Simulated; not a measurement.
Computed results, one entry a study.

```cif
data_gani
_symmetry_space_group_name_H-M 'Pm-3m'
_symmetry_Int_Tables_number 221
_cell_length_a 2.8729
_cell_length_b 2.8729
_cell_length_c 2.8729
_cell_angle_alpha 90.000
_cell_angle_beta 90.000
_cell_angle_gamma 90.000
_cell_volume 23.71
loop_
_atom_site_label
_atom_site_type_symbol
_atom_site_symmetry_multiplicity
_atom_site_Wyckoff_symbol
_atom_site_fract_x
_atom_site_fract_y
_atom_site_fract_z
_atom_site_occupancy
Ga1 Ga 1 a 0.00000 0.00000 0.00000 1
Ni1 Ni 1 b 0.50000 0.50000 0.50000 1
_calc_subject 'GaNi (Pm-3m): relaxing the cell for a phonon run'
_calc_method 'DFT PBEsol, scalar-relativistic, plane waves, PAW'
_calc_program 'unnamed code'
_calc_settings_of_one_run 'cutoff 420 eV, 16×16×16 k-mesh, Methfessel-Paxton occupations, smearing width 0.15 eV'
_calc_cost '3 runs, 15 s in all on 4 threads of Arm Neoverse N1, shared host (the runs of this entry)'
_calc_notes 'The database entry behind the starting cell differs from later determinations by our own check (about 0.2 % long). This run has no spin polarisation, although Ni can carry a moment. The runs are without spin polarisation, although the cell has an odd electron count.'
_calc_space_group_after_relaxation_within_0p01_a 'Pm-3m'
_calc_lattice_constant_a '2.873 Å'
_calc_lattice_constant_b '2.873 Å'
_calc_lattice_constant_c '2.873 Å'
_calc_volume_per_atom '11.9 Å³'
```

[Logs are printed without paths, hosts, clocks, repeated set-up lines and the standing remarks that a program may print on its own settings, such as how far it seeks lower states.]

[Hosts, paths, dates, database ids (printed as entryN), source tags and the programs' standing remarks are cut or masked in the printed files.]
